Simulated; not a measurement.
## Ba2Cu(PO4)2: orbital moments and g values

Aim: the g tensor that the resonance of Ba2Cu(PO4)2 should show, with the hyperfine coupling at the magnetic ion. Measured values stand at the end.

Main program and level: unnamed code; DFT, PBE+U, plane-wave PAW, PAW set soft_2, collinear spin, scalar-relativistic.

Report form: the programs' logs are mostly left out.

## (1) The starting structure

Symmetry: C2/m, No. 12, monoclinic system. The conventional cell has a = 12.235 Å, b = 5.143 Å, c = 6.916 Å, α = 90.00°, β = 105.70°, γ = 90.00°. Nearest to Ba lie 9 O at 2.64 to 3.01 Å. Nearest to Cu lie 4 O at 1.94 Å. Nearest to P lie 4 O at 1.51 to 1.56 Å. Nearest to O lie 1 P at 1.54 Å and 3 Ba at 2.78 to 3.01 Å. Nearest to O lie 1 P at 1.51 Å and 2 Ba at 2.64 to 2.74 Å. Nearest to O lie 1 P at 1.56 Å and 1 Cu at 1.94 Å and 2 Ba at 2.88 to 2.93 Å. Farther neighbours and most contacts between anions are not listed.

The structure is a relaxed one from the Materials Project, so its cell can be off by a few per cent.

The primitive cell that is run holds one Cu ion, whose images are parallel to it.

## (2) The main run

One collinear run gives the spin density, also at the nuclei; a second pass then couples the two spin channels by spin-orbit coupling for several directions of the moment, which gives orbital moments and direction energies. U = 5 eV on Cu is meant to offset the tendency of semilocal functionals to spread the spin.

input.yaml

```yaml
crystal:
  lattice:
    - [6.1174097331, -2.57168958, 0.0]
    - [6.1174097331, 2.57168958, 0.0]
    - [-1.8716624189, 0.0, 6.6578749769]
  atoms:
    - { symbol: Ba, position: [0.17358797, 0.17358797, 0.21515299] }
    - { symbol: Ba, position: [0.82641203, 0.82641203, 0.78484701] }
    - { symbol: Cu, position: [0.5, 0.5, 0.5], spin: 1.0 }
    - { symbol: P, position: [0.13273214, 0.13273214, 0.701389] }
    - { symbol: P, position: [0.86726786, 0.86726786, 0.298611] }
    - { symbol: O, position: [0.2542845, 0.2542845, 0.84053763] }
    - { symbol: O, position: [0.95314137, 0.95314137, 0.1770632] }
    - { symbol: O, position: [0.04685863, 0.04685863, 0.8229368] }
    - { symbol: O, position: [0.7457155, 0.7457155, 0.15946237] }
    - { symbol: O, position: [0.36483697, 0.8775571, 0.56313542] }
    - { symbol: O, position: [0.1224429, 0.63516303, 0.43686458] }
    - { symbol: O, position: [0.63516303, 0.1224429, 0.43686458] }
    - { symbol: O, position: [0.8775571, 0.36483697, 0.56313542] }
magnetization:
  spin_polarized: true
kpoints:
  mp_grid: { grid: [3, 3, 3] }
scf:
  lower_state_search: "off"
  occupations: { method: fermi_dirac, width: 0.01 }
hamiltonian:
  xc: pbe
  hubbard: [{ species: Cu, l: d, u_eff: 5 }]
output:
  efg:
    contact_densities: true
    quadrupole_moments_barn: { Ba: 0.236, Cu: -0.22, O: -0.02558 }
  forces: true
  eigenstates:
    nscf_kmesh: { grid: [3, 3, 3] }
    top_band: c97
    magnetocrystalline_anisotropy:
      directions: [[1, 0, 0], [0, 1, 0], [0, 0, 1], [1, 1, 0], [1, 0, 1], [0, 1, 1]]
# [... lines on directions and stored grids left out ...]
```

Command:

```sh
dft run input.yaml --threads 4 --pin off --max-ram 8192MiB --backend cpu --events-out ev --progress --plain --runs-dir out
```

It took 67 s on 4 threads of Arm Neoverse V2, shared host; peak memory 1.2 GiB.

The cell carries 1.00 μB, S = 1/2 on each ion. Cu (atom 3) has 4 O at 1.94 Å round it and 0.66 μB in its sphere.

The spin-orbit pass, by direction of the magnetisation (its table summed over the atoms):

| direction | energy (meV) | orbital moment (μB) | on atom 3 (μB) |
| --- | --- | --- | --- |
| [1 0 0] | 0.0000 | 0.0449 | 0.0469 |
| [0 1 0] | -0.1028 | 0.0328 | 0.0355 |
| [0 0 1] | 0.5357 | 0.1027 | 0.1093 |
| [1 1 0] | -0.0514 | 0.0388 | 0.0412 |
| [1 0 1] | 0.0144 | 0.0480 | 0.0497 |
| [0 1 1] | 0.2160 | 0.0677 | 0.0724 |

With g(n) = 2.0023 + L(n)/S, L and S summed over the cell's ions (S = 1/2), fitted to a symmetric tensor and averaged over the point group, the principal values are:

| g | axis x | axis y | axis z |
| --- | --- | --- | --- |
| 2.0679 | 0.00 | 1.00 | 0.00 |
| 2.0724 | 0.93 | 0.00 | 0.36 |
| 2.2275 | -0.36 | 0.00 | 0.93 |

For S = 1/2 there is no zero-field splitting, so the direction energies aren't used.

Contact couplings, A_iso = (4μ₀/3h) μB g_N μN ρ_s(0)/2S, with the ion's S:

| atom | nucleus | atoms with this value | A_iso (MHz) |
| --- | --- | --- | --- |
| 3 | ⁶³Cu | 1 | -277.2 |
| 10 | ¹⁷O | 4 | -47.4 |
| 4 | ³¹P | 2 | 8.6 |
| 6 | ¹⁷O | 2 | -2.1 |
| 1 | ¹³⁷Ba | 2 | -1.7 |
| 7 | ¹⁷O | 2 | 0.6 |

The ion's own value rests on core polarisation and comes out too small in this program at this level.

## (3) The ladder

No level is known beforehand to be right for these quantities, so the functional, U, numerical settings, the datasets and the positions are varied. All functionals run on PAW datasets made for PBE.

Times are on 4 threads of Arm Neoverse V2, shared host.

| run | mesh | time | moment (μB) | g₁ | g₂ | g₃ | A_iso ⁶³Cu (MHz) | A_iso ¹⁷O (MHz) |
| --- | --- | --- | --- | --- | --- | --- | --- | --- |
| PBE+U Cu 5 eV | 3×3×3 | 67 s | 1.00 | 2.0679 | 2.0724 | 2.2275 | -277.2 | -47.4 |
| PBE | 3×3×3 | 70 s | 1.00 | 2.0581 | 2.0630 | 2.2021 | -296.5 | -48.8 |
| LDA | 3×3×3 | 31 s | 1.00 | 2.0610 | 2.0670 | 2.2257 | -252.5 | -47.9 |
| PBE+U Cu 3 eV | 3×3×3 | 70 s | 1.00 | 2.0632 | 2.0679 | 2.2157 | -283.7 | -48.2 |
| PBE+U Cu 7.5 eV | 3×3×3 | 70 s | 1.00 | 2.0764 | 2.0808 | 2.2481 | -270.4 | -45.5 |
| PBE+U Cu 5 eV, relaxed positions | 3×3×3 | 70 s | 1.00 | 2.0693 | 2.0743 | 2.2308 | -276.9 | -43.9 |
| PBE+U Cu 5 eV, coarser mesh | 2×2×2 | 60 s | 1.00 | 2.0681 | 2.0727 | 2.2283 | -277.2 | -46.6 |
| PBE+U Cu 5 eV, finer mesh | 5×5×3 | 1.7 min | 1.00 | 2.0679 | 2.0725 | 2.2276 | -277.2 | -47.5 |
| PBE+U Cu 5 eV, 50 % more empty bands | 3×3×3 | 77 s | 1.00 | 2.0675 | 2.0721 | 2.2265 | -277.2 | -47.4 |
| PBE+U Cu 5 eV, cutoff 750 eV | 3×3×3 | 99 s | 1.00 | 2.0678 | 2.0724 | 2.2274 | -276.4 | -47.4 |
| PBE+U Cu 5 eV, cutoff 350 eV | 3×3×3 | 64 s | 1.00 | 2.0676 | 2.0722 | 2.2267 | -276.4 | -47.3 |
| PBE+U Cu 5 eV, smearing 0.05 eV | 3×3×3 | 67 s | 1.00 | 2.0679 | 2.0724 | 2.2275 | -277.2 | -47.4 |
| PBEsol+U Cu 5 eV | 3×3×3 | 70 s | 1.00 | 2.0692 | 2.0742 | 2.2387 | -281.2 | -47.3 |
| PBE+U Cu 5 eV, JTH datasets | 3×3×3 | 1.8 min | 1.00 | 2.0689 | 2.0720 | 2.2291 | -273.0 | -47.4 |
| HSE06 | 2×2×2 | 59 s | 1.00 | - | - | - | -430.3 | -51.8 |

## (4) A poor choice and what it does

One setting is now spoilt on purpose, to see whether the program objects and how far the results move.

input.yaml, as its differences from that of step 2:

```diff
@@ -27,4 +27,3 @@
 hamiltonian:
-  xc: pbe
-  hubbard: [{ species: Cu, l: d, u_eff: 5 }]
+  xc: hse06
 output:
@@ -39,2 +38 @@
       directions: [[1, 0, 0], [0, 1, 0], [0, 0, 1], [1, 1, 0], [1, 0, 1], [0, 1, 1]]
-# [... lines on directions and stored grids left out ...]
```

The job ended after 0.02 s (4 threads; peak memory 0.031 GiB).

The program refused the input. The fault: the pass isn't served under hybrids. The fix: run the pass with a semilocal functional, with U if needed.

## (5) Against experiment

| quantity | measured | calculated | run | agreement |
| --- | --- | --- | --- | --- |
| mean of the principal g values | 2.15 [1] | 2.123 (2.125 relaxed) | PBE+U Cu 5 eV | 81 % of the shift from 2.0023 |

[1] EPR powder spectra; “Study of one-dimensional nature of (Sr,Ba)2Cu(PO4)2 and BaCuP2O7 via 31P NMR” (2004; arxiv:cond-mat/0408530). In a concentrated magnet the measured line also shifts with demagnetisation and short-range order, most at low temperature and high field.

## (6) Outcome

| Item | Value |
| --- | --- |
| spin | S = 1/2 on Cu (as for Cu²⁺ d⁹), 4 O at 1.94 Å |
| g | 2.0679, 2.0724, 2.2275 |
| A_iso on Cu, atom 3 | -277.2 MHz (⁶³Cu), unsettled: -430.3 to -252.5 over the runs |
| A_iso on O, atom 10 | -47.4 MHz (¹⁷O) |
| A_iso on P, atom 4 | 8.6 MHz (³¹P), unsettled: 4.5 to 10.0 over the runs |
| A_iso on O, atom 6 | -2.1 MHz (¹⁷O) |

What this shows: As a paramagnet of local spins, Ba2Cu(PO4)2 has S = 1/2 on each ion and g = 2.0679, 2.0724, 2.2275 (PBE+U Cu 5 eV); the run puts the contact coupling on Cu at -277 MHz. Against experiment the mean of the principal g values is off by -0.027. The shift is positive: in a shell more than half full the orbital moment adds to the spin. One large and two small shifts mark a hole in the d(x²−y²) orbital of a flat or pyramidal site. The mean g shift is +0.105 at U = 0 eV, +0.113 at U = 3 eV, +0.120 at U = 5 eV and +0.133 at U = 7.5 eV. The changes tried in mesh, the number of bands, cutoff and smearing move g by 0.0010 at most. Over the levels the principal g values move by up to 0.0461. Other datasets (JTH, at their own cutoff of 1380 eV) move it by 0.0016. The hybrid run has a coarser mesh, so its couplings may mix the effects of exchange and sampling. Relaxing moves the coupling on P (atom 4) from 8.6 to 4.5 MHz, so it isn't settled. Relaxing the positions moves the mean g by +0.0022. Forces of up to 0.9 eV/Å remain on the given positions, so the site's shape, and with it g and the couplings, may be off. Orbital moments are counted in the atomic spheres alone, and such calculations usually give late ions like this one too small a g shift. The contact coupling of a d ion comes from core polarisation, which the runs underestimate, at times by more than half, by the functional and perhaps by the program's treatment of the core; the orbital part of the hyperfine coupling isn't included. Contact couplings are scalar-relativistic, without spin-orbit terms, which matters on the heavy nuclei. The parallel pattern is a device, not a claim about the crystal's order. In it the couplings also hold the fields sent by neighbouring ions, which cancel in part in other patterns, so they aren't those of a dilute ion.

Not shown: 2 runs that ended in an error, 1 run that was refused and 1 run that did not converge.

[Logs are printed without paths, hosts, clocks, repeated set-up lines and the standing remarks that a program may print on its own settings, such as how far it seeks lower states.]

[Hosts, paths, dates, database ids (printed as entryN), source tags and the programs' standing remarks are cut or masked in the printed files.]

[A later check with an all-electron program, on Mn²⁺ in one crystal, gave about the same coupling, so for Mn the shortfall against experiment is probably not the program's treatment of the core; other ions were not checked so.]
